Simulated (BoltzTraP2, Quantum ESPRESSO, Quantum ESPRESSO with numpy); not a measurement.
**What limits the mobility in AlP**

Aim: how strongly do carriers in AlP couple to the lattice, and what mobility can be expected?

Calculated with Quantum ESPRESSO 7.5; DFT PBEsol, scalar-relativistic, plane waves, PseudoDojo norm-conserving pseudopotentials.

This is a report of a sequence of runs, with most program output left out.

The database entry behind the starting cell differs from later determinations by our own check (0.1 to 0.3 % short, probably kX units), so it need not match the best structure at ambient conditions.

**1. Set-up**

The structure is cubic, space group F-43m (No. 216). Conventional cell: a = 5.451 Å, b = 5.451 Å, c = 5.451 Å, α = 90.00°, β = 90.00°, γ = 90.00°. Nearest to Al lie 4 P at 2.36 Å. P has 4 Al at 2.36 Å nearest. Farther neighbours are not listed.

Structure file:

```cif
data_structure
_symmetry_space_group_name_H-M 'F-43m'
_symmetry_Int_Tables_number 216
_cell_length_a 5.4510
_cell_length_b 5.4510
_cell_length_c 5.4510
_cell_angle_alpha 90.000
_cell_angle_beta 90.000
_cell_angle_gamma 90.000
_cell_volume 161.97
loop_
_atom_site_label
_atom_site_type_symbol
_atom_site_symmetry_multiplicity
_atom_site_Wyckoff_symbol
_atom_site_fract_x
_atom_site_fract_y
_atom_site_fract_z
_atom_site_occupancy
Al1 Al 4 a 0.00000 0.00000 0.00000 1
P1 P 4 c 0.25000 0.25000 0.25000 1
```

**2. Ground state**

The self-consistent density of the unstrained cell, on which its band runs build.

scf.in reads:

```
&CONTROL
  calculation = 'scf'
  prefix      = 'x'
  outdir      = './tmp'
  pseudo_dir  = './pseudo'
  tprnfor     = .true.
  tstress     = .true.
/
&SYSTEM
  ibrav       = 0
  nat         = 2
  ntyp        = 2
  ecutwfc     = 44.0
  occupations = 'fixed'
  nbnd        = 6
/
&ELECTRONS
  conv_thr         = 1.0d-12
  mixing_beta      = 0.7
  electron_maxstep = 100
/
ATOMIC_SPECIES
 Al     26.9815  Al.upf
 P      30.9738  P.upf
CELL_PARAMETERS angstrom
     0.000000000    2.725500000    2.725500000
     2.725500000    0.000000000    2.725500000
     2.725500000    2.725500000    0.000000000
ATOMIC_POSITIONS crystal
 Al     0.000000000   0.000000000   0.000000000
 P      0.750000000   0.750000000   0.750000000
K_POINTS automatic
 8 8 8 0 0 0
```

Command:

```bash
$ OMP_NUM_THREADS=1 mpirun -n 8 pw.x -nk 8 -in scf.in > scf.out
```

Wall time 1.4 s (8 MPI ranks of Arm Neoverse V2, shared host); peak memory 0.08 GiB; 11 s of CPU time.

Numbers from this step:

```yaml
free_energy: -252.6121 eV
energy_per_atom: -126.3061 eV
volume_per_atom: 20.25 Å³
pressure: 0.874 GPa
gap_on_the_ground_state_mesh: 1.426 eV
```

At this level the gap is 1.43 eV on the k-mesh of the self-consistent run, which can miss the band edges.

**3. Effective masses**

Central differences along 13 directions give the curvature at each extremum. Two step lengths are used, which the caption names.

bands.in reads:

```
&CONTROL
  verbosity = 'high'
  calculation = 'bands'
  prefix      = 'x'
  outdir      = './tmp'
  pseudo_dir  = './pseudo'
/
&SYSTEM
  nbnd = 12
  ibrav       = 0
  nat         = 2
  ntyp        = 2
  ecutwfc     = 44.0
  occupations = 'fixed'
/
&ELECTRONS
  diago_full_acc = .true.
  diago_thr_init = 1.0d-9
  conv_thr         = 1.0d-12
  mixing_beta      = 0.7
  electron_maxstep = 100
/
ATOMIC_SPECIES
 Al     26.9815  Al.upf
 P      30.9738  P.upf
CELL_PARAMETERS angstrom
     0.000000000    2.725500000    2.725500000
     2.725500000    0.000000000    2.725500000
     2.725500000    2.725500000    0.000000000
ATOMIC_POSITIONS crystal
 Al     0.000000000   0.000000000   0.000000000
 P      0.750000000   0.750000000   0.750000000
K_POINTS crystal
 106
   0.000000000 -0.500000000 -0.500000000 1
   0.000000000 -0.482648928 -0.482648928 1
   0.017351072 -0.500000000 -0.482648928 1
   0.017351072 -0.482648928 -0.500000000 1
   0.012269061 -0.487730939 -0.475461879 1
  -0.012269061 -0.487730939 -0.500000000 1
   0.012269061 -0.475461879 -0.487730939 1
  -0.012269061 -0.500000000 -0.487730939 1
      [... 98 more points cut here ...]
```

Command:

```bash
$ OMP_NUM_THREADS=1 mpirun -n 8 pw.x -nk 8 -in bands.in > bands.out
```

Elapsed: 2.9 s, on 8 MPI ranks; peak memory 0.08 GiB; 23 s of CPU time.

Numbers from this step:

* gap: 1.426 eV
* least direct gap at the extrema: 3.215 eV

Principal masses from central differences at 0.008 and 0.03 1/Å; none where several bands meet, where no mass tensor could be fitted or where the gap at the point is too small for a parabola; 0.04 and 0.08 1/Å away from Γ, where the plane-wave count jumps with k. Band extrema:

```csv
band,point,k1,k2,k3,valleys in the zone,degeneracy,E - E_VBM (eV),direct gap there (eV),m1 (m_e),m2 (m_e),m3 (m_e),DOS mass of one valley (m_e),conductivity mass (m_e),non-parabolicity (1/eV)
conduction,X,0,-0.5,-0.5,3,1,1.426,3.562,0.244,0.244,0.752,0.356,0.315,-
valence,Γ,0,0,0,1,3,0,3.215,-,-,-,-,-,-
```

The refined gap is 1.426 eV, within a few meV of the value on the ground-state mesh. The valence top is threefold here, which spin–orbit coupling would split.

**4. Deformation potentials**

Levels of different cells share no zero. Differences between bands need none; single edges are taken against the potential at the nuclei.

This step: DFT PBEsol, scalar-relativistic, plane waves, PseudoDojo norm-conserving pseudopotentials (Quantum ESPRESSO with numpy post-processing).

This step gave:

| Item | Value |
| --- | --- |
| bulk modulus | 90.5 GPa |
| conduction volume potential | 3.519 eV, from the electrostatic potential at the nuclei |
| valence volume potential | 1.549 eV, from the electrostatic potential at the nuclei |
| C11 | 131.2 GPa |
| C12 | 69.8 GPa |
| C44 | 60.4 GPa |
| shear deformation potential b | -1.582 eV (Bir-Pikus, valence band at Γ) |
| shear deformation potential d | -5.033 eV (Bir-Pikus, valence band at Γ) |
| Ξu of the X valleys | 5.256 eV, Herring-Vogt Xi_u of that conduction valley |
| effective acoustic potentials | 5.16, 7.13 eV, electrons and holes, as the scattering model takes them: the volume part, with a shear part where a uniaxial potential or b and d were obtained; below cubic symmetry the r.m.s. over the strain directions that were run, each counted once |
| volume deformation potential of the gap | 1.969 eV, dE_gap/dlnV |
| pressure coefficient of the gap | -21.8 meV/GPa |

Central differences at +-0.01; hydro per unit volume strain; trig: xy = yz = xz; mean over a degenerate set; potential at the nuclei: smooth potential under a Gaussian of 0.2 Å, mean over atoms; neither reference gives absolute potentials. Deformation, by row:

```csv
strain,band,point,kx (Å⁻¹),ky (Å⁻¹),kz (Å⁻¹),"dE/d(strain), from the electrostatic potential at the nuclei (eV)",the same from the deepest semicore band (eV),lowest branch less the mean (eV),highest branch less the mean (eV)
hydro,conduction,X,-1.153,0,0,3.519,-,-,-
hydro,valence,Γ,0,0,0,1.549,-,0,0
zz,conduction,X,-1.153,0,0,1.766,-,-,-
zz,conduction,X,0,0,-1.153,7.023,-,-,-
zz,valence,Γ,0,0,0,1.551,-,-3.164,1.582
trig,conduction,X,-1.153,0,0,0.057,-,-,-
trig,valence,Γ,0,0,0,0.001,-,-17.43,8.717
```

One per cent more volume, by uniform scaling, moves the gap of 1.43 eV by +20 meV.

**5. Zone-centre phonons and dielectric response**

The response to fields and displacements at Γ gives ε∞, the Born charges and the optical modes.

This step: DFT PBEsol, scalar-relativistic, plane waves, PseudoDojo norm-conserving pseudopotentials (Quantum ESPRESSO 7.5).

ph.in reads:

```
phonons
&INPUTPH
  prefix = 'x'
  outdir = './tmp'
  fildyn = 'g.dyn'
  tr2_ph = 1.0d-16
  epsil  = .true.
/
0.000000000 0.000000000 0.000000000
```

scf.in is that of step 2.

Command:

```bash
$ OMP_NUM_THREADS=1 mpirun -n 8 ph.x -nk 8 -in ph.in > ph.out
```

Elapsed: 6.4 s, on 8 MPI ranks; peak memory 0.28 GiB.

Numbers from this step:

* Γ frequencies: -7.13, -7.13, -7.13, 441.4, 441.4, 441.4 cm⁻¹ (negative: imaginary), no sum rule, no LO-TO term
* Γ symmetry: T_2 G_15 P_4 I+R, T_2 G_15 P_4 I+R, T_2 G_15 P_4 I+R, T_2 G_15 P_4 I+R, T_2 G_15 P_4 I+R, T_2 G_15 P_4 I+R

ε∞:

```
8.53 0.00 0.00
0.00 8.53 0.00
0.00 0.00 8.53
```

Born charge (rows field, columns displacement), before the sum rule (e), principal values of the symmetric part by kind of site:

```csv
atom,atoms with these values,low,middle,high,mean
Al1,1,2.20,2.20,2.20,2.20
P2,1,-2.25,-2.25,-2.25,-2.25
```

In full for Al1:

```
2.20 0.00 0.00
0.00 2.20 0.00
0.00 0.00 2.20
```

Normalised displacements of the dynamical-matrix file; no sum rule. The modes at Γ (shares of kinetic energy by element, %) (negative means imaginary):

```csv
mode,frequency (cm⁻¹),symmetry,Al %,P %
1,-7.1,T_2 G_15 P_4 I+R,47,53
2,-7.1,T_2 G_15 P_4 I+R,47,53
3,-7.1,T_2 G_15 P_4 I+R,47,53
4,441.4,T_2 G_15 P_4 I+R,53,47
5,441.4,T_2 G_15 P_4 I+R,53,47
6,441.4,T_2 G_15 P_4 I+R,53,47
```

Displacements in mode 4 (441.4 cm⁻¹), the largest set to 1:
```
Al1  0.22 -1.00  0.00
P2  -0.19  0.87  0.00
```

The sum of the Born charges reaches 0.05 e in its largest component instead of zero, a small numerical miss.

**6. dynmat.x**

The dynamical matrix is diagonalised with the sum rule, and the modes' dipoles give the ionic part of the static constant.

dynmat.in reads:

```
&INPUT
  fildyn = 'g.dyn'
  asr    = 'simple'
  fileig = 'dynmat.eig'
  lperm  = .true.
/
```

Command:

```bash
$ dynmat.x -in dynmat.in > dynmat.out
```

Elapsed: 0.45 s, on 1 thread; peak memory 0.28 GiB.

This step gave:

| Quantity | Value |
| --- | --- |
| frequencies | 0, 0, 0, 441.5, 441.5, 441.5 cm⁻¹ |

Unit eigenvectors of the mass-weighted matrix after the sum rule; no LO-TO term. The modes at Γ (shares of kinetic energy by element, %):

```csv
mode,frequency (cm⁻¹),symmetry,Al %,P %
1,0.0,T_2 G_15 P_4 I+R,47,53
2,0.0,T_2 G_15 P_4 I+R,47,53
3,0.0,T_2 G_15 P_4 I+R,47,53
4,441.5,T_2 G_15 P_4 I+R,53,47
5,441.5,T_2 G_15 P_4 I+R,53,47
6,441.5,T_2 G_15 P_4 I+R,53,47
```

Each mode apart, no LO-TO term. Infrared lines, with heights relative to the strongest:

```csv
position (cm⁻¹),lines merged,label,"IR intensity, relative"
441,3,T_2 G_15 P_4 I+R,100
```

ε₀ (ions relaxed, fixed cell):

```
10.66  0.00  0.00
 0.00 10.66  0.00
 0.00  0.00 10.66
```

The highest mode in this list at Γ, 441.5 cm⁻¹, has its largest share on Al (53 % of the kinetic energy). The strongest infrared line lies at 441 cm⁻¹ (T_2 G_15 P_4 I+R).

**7. Zone-centre modes with the field of longitudinal waves**

dynmat.in reads:

```
&INPUT
  fildyn = 'g.dyn'
  asr    = 'simple'
  fileig = 'dynmat.eig'
  q(1)   = 1.0
  q(2)   = 0.0
  q(3)   = 0.0
/
```

Command:

```bash
$ dynmat.x -in dynmat.in > dynmat.out
```

It took 0.45 s on 1 thread; peak memory 0.28 GiB.

Numbers from this step:

* frequencies: 0, 0, 0, 441.5, 441.5, 493.6 cm⁻¹

**8. Models fed with these numbers**

The masses and dielectric data now enter closed formulas: Feynman's polaron for polar coupling, and, with the potentials and the stiffness, relaxation times for acoustic, polar and impurity scattering.

This step: DFT PBEsol, scalar-relativistic, plane waves, PseudoDojo norm-conserving pseudopotentials (Quantum ESPRESSO with numpy post-processing).

Numbers from this step:

| Item | Value |
| --- | --- |
| electron hydrogenic level | 37.7 meV, effective-mass donor or acceptor, conductivity mass and static constant |
| electron bohr radius | 17.9 Å |
| hole hydrogenic level | 63.4 meV, effective-mass donor or acceptor, conductivity mass and static constant |
| hole bohr radius | 10.7 Å |
| Fröhlich estimate of the gap shift | -35.5 meV, zero-point, weak-coupling estimate |
| Wannier exciton binding | 37, 23.7 meV, with eps_inf and with eps_static |

Parabolic valleys; elastic rates added, polar scattering with in-scattering (Rode's ladder). Electrons at 300 K, model:

```csv
n = N_ionised (cm^-3),mobility (cm²/Vs),|S| (uV/K),conductivity (S/cm),power factor (uW/cm K²)
1.00e15,1030,998,0.165,0.164
1.00e16,961,803,1.54,0.993
1.00e17,720,617,11.5,4.39
1.00e18,383,442,61.4,12
1.00e19,221,260,354,23.9
1.00e20,148,102,2370,24.5
```

Parabolic valleys; elastic rates added, polar scattering with in-scattering (Rode's ladder). Holes at 300 K, model:

```csv
n = N_ionised (cm^-3),mobility (cm²/Vs),|S| (uV/K),conductivity (S/cm),power factor (uW/cm K²)
1.00e15,170,1146,0.0272,0.0357
1.00e16,167,949,0.267,0.24
1.00e17,152,757,2.44,1.4
1.00e18,114,575,18.2,6.02
1.00e19,71.2,396,114,17.9
1.00e20,56.5,200,905,36.3
```

Isotropic Froehlich model, one effective LO mode; binding, v, w, mass and radius near 0 K, while the mobility takes v and w at 300 K. Polarons, by row:

```csv
carrier,Froehlich alpha,alpha hw (meV),Feynman binding energy (meV),v,w,model mass v²/w² (band masses),radius (Å),Hellwarth mobility at 300 K (cm²/Vs)
electron,0.209,12.8,12.9,2.97,2.92,1.03,74.5,668
hole,0.37,22.7,22.9,2.99,2.9,1.06,31.4,217
```

300 K, model. The mobility by carriers; values in cm²/Vs:

```csv
carriers (cm^-3),"electron, mobility","hole, mobility"
1.0e15,1030,170
1.0e16,961,167
1.0e17,720,152
1.0e18,383,114
1.0e19,221,71.2
1.0e20,148,56.5
```

Models at n = N_ionised = 1e16 cm^-3; no intervalley or optical deformation scattering. The electron mobility by temperature; values in cm²/Vs:

```csv
temperature (K),Hellwarth polaron,acoustic,polar optical,impurity,total
100,32200,27600,2.0e5,13400,6560
150,4320,15000,18800,21300,4490
200,1660,9770,5300,29900,2510
300,668,5320,1350,49000,961
400,428,3450,660,70000,524
500,326,2470,429,92700,355
700,235,1490,269,1.4e5,223
```

Models at n = N_ionised = 1e16 cm^-3; no intervalley or optical deformation scattering. Hole mobility against temperature; values in cm²/Vs:

```csv
temperature (K),Hellwarth polaron,acoustic,polar optical,impurity,total
100,10500,1540,68700,11600,1080
150,1400,839,6300,18900,619
200,540,545,1780,26900,368
300,217,297,455,44800,167
400,139,193,221,64600,98.7
500,106,138,144,86100,68.6
700,76.8,83.2,90.4,1.3e5,42.2
```

Formulas: α = (e²/4πε₀ħ)(1/ε∞ − 1/ε₀)√(m/2ħω) with the density-of-states mass of one valley; Feynman's variational v and w at temperature (Ōsaka), with Hellwarth's mobility on the conductivity mass; acoustic rate ∝ D² kT g(E)/C; Brooks–Herring impurities; elastic rates added at each energy, and the polar term solved with its in-scattering on Rode's ladder of energies E ± ħω; hydrogenic level 13.6 eV · m/ε₀² on the conductivity mass. The relaxation-time rows were computed again from the same inputs, since a first pass had left out the in-scattering and read low.

The models took:

| Item | Value |
| --- | --- |
| masses from | DFT PBEsol, scalar-relativistic, plane waves, PseudoDojo norm-conserving pseudopotentials  |
| coupling from | DFT PBEsol, scalar-relativistic, plane waves, PseudoDojo norm-conserving pseudopotentials  |
| ε∞ | 8.53  |
| ε static | 10.66  |
| LO energy | 61.2 meV, effective (Hellwarth-Biaggio B) |
| longitudinal modulus | 155 GPa |
| potential reference | electrostatic potential at the nuclei  |
| electron DOS mass | 0.356 m_e, one valley and band |
| electron conductivity mass | 0.315 m_e |
| electron valleys or bands | 3  |
| electron deformation potential | 5.16 eV (0.5 at least) |
| hole DOS mass | 1.12 m_e, one valley and band |
| hole conductivity mass | 0.53 m_e |
| hole valleys or bands | 3  |
| hole deformation potential | 7.13 eV (0.5 at least) |

**9. What came out**

```yaml
electron_polaron: α = 0.209, binding 12.9 meV, Hellwarth mobility (polar modes) 668 cm²/Vs at 300 K
hole_polaron: α = 0.37, binding 22.9 meV, Hellwarth mobility (polar modes) 217 cm²/Vs at 300 K
electron_mobility_model_300_k_1e17_cm_minus3: 720 cm²/Vs
hole_mobility_model_300_k_1e17_cm_minus3: 152 cm²/Vs
electron_hydrogenic_level: 37.7 meV, effective-mass donor or acceptor, conductivity mass and static constant
electron_bohr_radius: 17.9 Å
hole_hydrogenic_level: 63.4 meV, effective-mass donor or acceptor, conductivity mass and static constant
hole_bohr_radius: 10.7 Å
froehlich_estimate_of_the_gap_shift: -35.5 meV, zero-point, weak-coupling estimate
wannier_exciton_binding: 37, 23.7 meV, with eps_inf and with eps_static
```

In words: The relaxation-time mobilities include in-scattering, computed again from the inputs after a first pass without it. Both carriers couple weakly to the polar modes (α under 1), and a band picture holds. The continuum model cannot tell whether a carrier traps itself on a few atoms, as holes do in many halides and oxides. Two models stand side by side: the polaron model dresses the carrier and counts polar modes alone, while the relaxation-time model keeps the bare mass and adds acoustic and impurity scattering, so their mobilities need not agree. Hellwarth's formula also reads low where kT is well under the phonon energy, by about 3kT/2ħω. For electrons at 300 K and 1e16 cm⁻³ the polar optical scattering limits the model's mobility. For holes at 300 K and 1e16 cm⁻³ the acoustic scattering limits the model's mobility. These are closed-form models on parabolic, isotropic bands, good for trends. They leave out intervalley, optical deformation and piezoelectric scattering, so where polar coupling is weak the mobilities can be several times too high, for holes up to ten times. Semilocal functionals usually give gaps that are too small, and light masses that are too light along with them. Without spin–orbit coupling the valence top is threefold; the coupling would split off one band and change the heavy-hole masses.

[Launcher and loader lines and one remark on files are left out of these logs.]

[Logs are printed without paths, hosts, clocks, repeated set-up lines and the standing remarks that a program may print on its own settings, such as how far it seeks lower states.]

[Hosts, paths, dates, database ids (printed as entryN), source tags and the programs' standing remarks are cut or masked in the printed files.]
